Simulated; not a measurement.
**WO2 (model structure): convergence and level of theory in optics**

How far do the settings move the optical read-outs of WO2 (model structure)? The cell was made here by substitution or stacking, whether or not such a phase is known.

Main program and level: unnamed code; DFT, PBE, plane-wave PAW, default files, scalar-relativistic, independent-particle optical response without local fields.

This is a report of a sequence of runs, with most program output left out.

## 1. Set-up

The cell holds 3 atoms: 1 W and 2 O. Its edges and angles: a = 2.562 Å, b = 2.562 Å, c = 28.879 Å, α = 90.0°, β = 90.0°, γ = 60.0°. All S replaced by O in a single layer of WS2. Vacuum lies along c. The height across the vacuum is the one that the program set for its solve, not the one typed.

## 2. Relaxation

Spectra hang on bond lengths, so the cell is first brought to its minimum.

This step: DFT, PBE, plane-wave PAW, default files, scalar-relativistic, relaxation.

input.yaml reads:

```yaml
crystal:
  lattice:
    - [2.56205484, 0.0, 0.0]
    - [1.28102742, 2.21880458, 0.0]
    - [0.0, 0.0, 19.130357]
  atoms:
    - { symbol: W, position: [0.33333333, 0.33333333, 0.49920279] }
    - { symbol: O, position: [0.0, 0.0, 0.56637692] }
    - { symbol: O, position: [0.0, 0.0, 0.43362308] }
  periodic: [true, true, false]
kpoints:
  mp_grid: { grid: [12, 12, 1] }
scf:
  occupations: { method: fermi_dirac, width: 0.05 }
hamiltonian:
  xc: pbe
  pseudopotentials: { kind: paw }
output:
  forces: true
  stress: true
relax:
  f_tol: 0.02
  max_steps: 50
  cell: {}
```

The run is started by

```console
$ dft run input.yaml --threads 4 --pin off --max-ram 8192MiB --backend cpu --events-out ev --progress --plain --runs-dir out
```

Elapsed: 12 s, on 4 threads of Intel Xeon Platinum 8375C at 2.90GHz (Ice Lake), shared host; peak memory 0.52 GiB; 44 s of CPU time.

With the open boundary the program solves in a cell lengthened to 28.9 Å along the normal; volumes below are of that cell.

The steps of the relaxation:

```csv
step,energy less that of the first step (eV),largest force component (eV/Å),volume (Å³)
1,0.0000,2.5777,164.17
2,-1.3692,0.6047,180.68
3,-1.7374,0.2018,194.12
4,-1.7555,0.0575,197.83
5,-1.7555,0.0111,198.31
6*,-1.8556,0.0277,198.31
7,-1.8601,0.0025,200.55
8,-1.8599,0.0033,200.88
9*,-1.8621,0.0039,200.88
```

Relaxation steps marked * repeat the geometry before them on a plane-wave basis chosen anew for their cell, so energy and pressure can jump there.

Forces are held to the 6 operations that the run works with; a distortion that breaks them can't arise in this run.

```csv
cell as run,before,after,change
a (Å),2.562,2.834,+10.6 %
b (Å),2.562,2.834,+10.6 %
```

The atoms that moved most (Å, along periodic axes as changes of fractional coordinates times the final cell, across vacuum about the mean position):

```csv
atom,dx,dy,dz,length
O2,0.000,0.000,-0.039,0.039
O3,0.000,0.000,0.029,0.029
W1,0.000,0.000,0.010,0.010
```

Final coordinates:

```
W O
1.0
     2.83407    0.00000    0.00000
     1.41703    2.45438    0.00000
     0.00000    0.00000   28.87926
W O
1 2
Direct
  0.33333 0.33333 0.33104
  0.00000 0.00000 0.37383
  0.00000 0.00000 0.28825
```

The relaxation ends with a largest force component of 0.0039 eV/Å.

## 3. Spectrum

With the density converged, the vertical transitions are summed over the zone.

This step: DFT, PBE, plane-wave PAW, default files, scalar-relativistic, independent-particle optical response without local fields.

input.yaml reads:

```yaml
crystal:
  lattice:
    - [2.8340694907, 0.0, 0.0]
    - [1.4170347453, 2.454376175, 0.0]
    - [0.0, 0.0, 28.8792567046]
  atoms:
    - { symbol: W, position: [0.3333333333, 0.3333333333, 0.3310367485] }
    - { symbol: O, position: [0.0, 0.0, 0.373828102] }
    - { symbol: O, position: [0.0, 0.0, 0.2882453559] }
  periodic: [true, true, false]
kpoints:
  mp_grid: { grid: [11, 11, 1] }
scf:
  occupations: { method: fixed }
hamiltonian:
  xc: pbe
  pseudopotentials: { kind: paw }
output:
  optics:
    e_range: [0, 10]
    de: 0.05
    sigma: 0.1
    nscf_kmesh: { grid: [21, 21, 1] }
    bands: { spectra_wanted_up_to: 10 }
```

Run time: 18 s. Hardware: 4 threads; peak memory 0.97 GiB; 69 s of CPU time.

This step gave:

```
static polarisability along x                         : 4.303 Å
onset (0.5 % absorbance, or the direct gap if higher) : 1.902 eV
strongest absorbance peak                             : 8.915 eV
peak absorbance                                       : 25.15 %
least direct gap on the mesh                          : 1.902 eV
bands summed                                          : 29
spectra valid up to                                   : 12.52 eV
program's estimate of the k-sum error in Im epsilon   : 0.08 %
electrons in the f-sum                                : 14.07
```

The absorbance of the free sheet, E ∥ x or y has structure finer than the step of the table below, so its rows give means over 0.25 eV, whole bins alone (the curve runs from 0 to 10 eV). Peaks (eV: height): 4.700: 22.2, 5.150: 10.9, 5.950: 11.6, 7.700: 19.9, 8.900: 25.1.

Table of absorbance of the free sheet, E ∥ x or y by photon energy; means over each step:

```csv
photon energy (eV),"absorbance of the free sheet, E ∥ x or y (%)"
1.50,4.9e-5
1.75,0.392
2.00,3.96
2.25,4.39
2.50,4.07
2.75,3.99
3.00,6.95
3.25,8.79
3.50,9.10
3.75,9.76
4.00,11.0
4.25,13.1
4.50,17.1
4.75,18.0
5.00,7.91
5.25,8.85
5.50,5.64
5.75,5.91
6.00,10.4
6.25,5.48
6.50,4.19
6.75,4.21
7.00,6.04
7.25,13.4
7.50,16.3
7.75,19.0
8.00,16.5
8.25,16.1
8.50,18.3
8.75,21.1
9.00,22.0
9.25,15.7
9.50,13.4
9.75,11.4
```

## 4. Functional PBEsol

The cell stays as it is, so only the potential changes with the functional.

This step: DFT, PBEsol, plane-wave PAW, default files, scalar-relativistic, independent-particle optical response without local fields.

Changes to input.yaml since step 3:

```diff
@@ -15,3 +15,3 @@
 hamiltonian:
-  xc: pbe
+  xc: pbesol
   pseudopotentials: { kind: paw }
```

Elapsed: 18 s, on 4 threads; peak memory 0.97 GiB; 68 s of CPU time.

This step gave:

- static polarisability along x: 4.344 Å
- onset (0.5 % absorbance, or the direct gap if higher): 1.877 eV
- strongest absorbance peak: 8.911 eV
- peak absorbance: 25.29 %
- least direct gap on the mesh: 1.877 eV
- spectra valid up to: 12.56 eV
- program's estimate of the k-sum error in Im epsilon: 0.09 %
- electrons in the f-sum: 14.20

The absorbance of the free sheet has structure finer than the step of the table below, so its rows give means over 0.25 eV, whole bins alone (the curve runs from 0 to 10 eV). Peaks (eV: height): base run 4.700: 22.2, 5.150: 10.9, 5.950: 11.6, 7.700: 19.9, 8.900: 25.1; functional PBEsol 4.700: 22.2, 5.150: 10.9, 5.900: 11.7, 7.700: 19.7, 8.900: 25.2.

The runs together. Table of absorbance of the free sheet by photon energy; means over each step:

```csv
photon energy (eV),base run (%),functional PBEsol (%)
1.50,4.9e-5,1.8e-4
1.75,0.392,0.597
2.00,3.96,4.15
2.25,4.39,4.31
2.50,4.07,4.01
2.75,3.99,3.98
3.00,6.95,7.07
3.25,8.79,8.74
3.50,9.10,9.04
3.75,9.76,9.69
4.00,11.0,10.9
4.25,13.1,13.0
4.50,17.1,16.8
4.75,18.0,18.7
5.00,7.91,8.18
5.25,8.85,8.80
5.50,5.64,5.63
5.75,5.91,7.30
6.00,10.4,9.76
6.25,5.48,5.43
6.50,4.19,4.22
6.75,4.21,4.08
7.00,6.04,6.07
7.25,13.4,14.1
7.50,16.3,16.6
7.75,19.0,18.9
8.00,16.5,16.5
8.25,16.1,16.2
8.50,18.3,18.6
8.75,21.1,21.1
9.00,22.0,21.9
9.25,15.7,15.7
9.50,13.4,13.4
9.75,11.4,11.4
```

The static polarisability goes from 4.30 to 4.34 Å, the least direct gap goes from 1.90 to 1.88 eV, the onset goes from 1.90 to 1.88 eV and the strongest peak stays at 8.91 eV, at about the same cost.

## 5. Biaxial strain, x -2.0 %, y -2.0 %

Deforming the cell changes overlaps and with them gaps and oscillator strengths.

This step: DFT, PBE, plane-wave PAW, default files, scalar-relativistic, independent-particle optical response without local fields.

Changes to input.yaml since step 4:

```diff
@@ -2,4 +2,4 @@
   lattice:
-    - [2.8340694907, 0.0, 0.0]
-    - [1.4170347453, 2.454376175, 0.0]
+    - [2.7773881009, 0.0, 0.0]
+    - [1.3886940504, 2.4052886515, 0.0]
     - [0.0, 0.0, 28.8792567046]
@@ -15,3 +15,3 @@
 hamiltonian:
-  xc: pbesol
+  xc: pbe
   pseudopotentials: { kind: paw }
```

The job ended after 18 s (4 threads; peak memory 0.95 GiB).

This step gave:

```
static polarisability along x                         : 4.061 Å
onset (0.5 % absorbance, or the direct gap if higher) : 2.077 eV
strongest absorbance peak                             : 9.497 eV
peak absorbance                                       : 24.44 %
least direct gap on the mesh                          : 2.077 eV
spectra valid up to                                   : 12.65 eV
electrons in the f-sum                                : 14.15
```

The atoms keep their fractional positions in the strained cell; they aren't relaxed.

The absorbance of the free sheet has structure finer than the step of the table below, so its rows give means over 0.25 eV, whole bins alone (the curve runs from 0 to 10 eV). Peaks (eV: height): base run 4.700: 22.2, 5.150: 10.9, 5.950: 11.6, 7.700: 19.9, 8.900: 25.1; biaxial strain, x -2.0 %, y -2.0 % 5.000: 24.1, 5.600: 10.4, 6.300: 13.0, 7.400: 14.1, 9.100: 23.3, 9.500: 24.4.

The runs together. Absorbance of the free sheet against photon energy; means over each step:

```csv
photon energy (eV),base run (%),"biaxial strain, x -2.0 %, y -2.0 % (%)"
1.50,4.9e-5,0
1.75,0.392,0.00221
2.00,3.96,1.32
2.25,4.39,4.79
2.50,4.07,4.51
2.75,3.99,4.19
3.00,6.95,4.03
3.25,8.79,6.29
3.50,9.10,8.88
3.75,9.76,9.19
4.00,11.0,9.77
4.25,13.1,10.8
4.50,17.1,12.7
4.75,18.0,16.5
5.00,7.91,21.3
5.25,8.85,7.94
5.50,5.64,8.31
5.75,5.91,7.76
6.00,10.4,5.57
6.25,5.48,10.5
6.50,4.19,9.38
6.75,4.21,4.23
7.00,6.04,4.81
7.25,13.4,9.43
7.50,16.3,11.6
7.75,19.0,14.5
8.00,16.5,17.6
8.25,16.1,16.3
8.50,18.3,15.7
8.75,21.1,16.2
9.00,22.0,20.1
9.25,15.7,20.1
9.50,13.4,22.4
9.75,11.4,16.0
```

The static polarisability goes from 4.30 to 4.06 Å, the least direct gap goes from 1.90 to 2.08 eV and the onset goes from 1.90 to 2.08 eV, at about the same cost.

## 6. Cost and result

Times are for 4 threads of Intel Xeon Platinum 8375C at 2.90GHz (Ice Lake), shared host. Results by setting:

```csv
no.,run,static polarisability along x (Å),"onset (0.5 % absorbance, or the direct gap if higher) (eV)",time,memory (GiB)
1,spectrum,4.303,1.902,18 s,0.97
2,functional PBEsol,4.344,1.877,18 s,0.97
3,"biaxial strain, x -2.0 %, y -2.0 %",4.061,2.077,18 s,0.95
```

## 7. Outcome

```json
{
  "static polarisability along x": "4.30 Å",
  "onset (0.5 % absorbance, or the direct gap if higher)": "1.90 eV",
  "strongest absorbance peak": "8.91 eV",
  "peak absorbance": "25.1 %"
}
```

What this shows: The static polarisability moves most in “biaxial strain, x -2.0 %, y -2.0 %” (-6 %). It changes by under 1 % in “functional PBEsol”. Lines 0.1 eV wide carry a tail of absorption under the direct gap, past the threshold already at 1.81 eV. Across the runs of step 6 the static polarisability along x runs from 4.06 Å (biaxial strain, x -2.0 %, y -2.0 %) to 4.34 Å (functional PBEsol). Excitons and phonon-assisted transitions are missing, and so are local fields; PBE gaps are as a rule too small, which pulls the onset down and the polarisability up. In the base run ε includes the program's bounded estimate of what the bands above those summed add. Spin-orbit coupling is left out although heavy atoms are present. In the base run the cell is 28.9 Å high, and the in-plane polarisability is (ε − 1) times that height over 4π; a run in another cell uses its own height.

[Logs are printed without paths, hosts, clocks, repeated set-up lines and the standing remarks that a program may print on its own settings, such as how far it seeks lower states.]

[Hosts, paths, dates, database ids (printed as entryN), source tags and the programs' standing remarks are cut or masked in the printed files.]
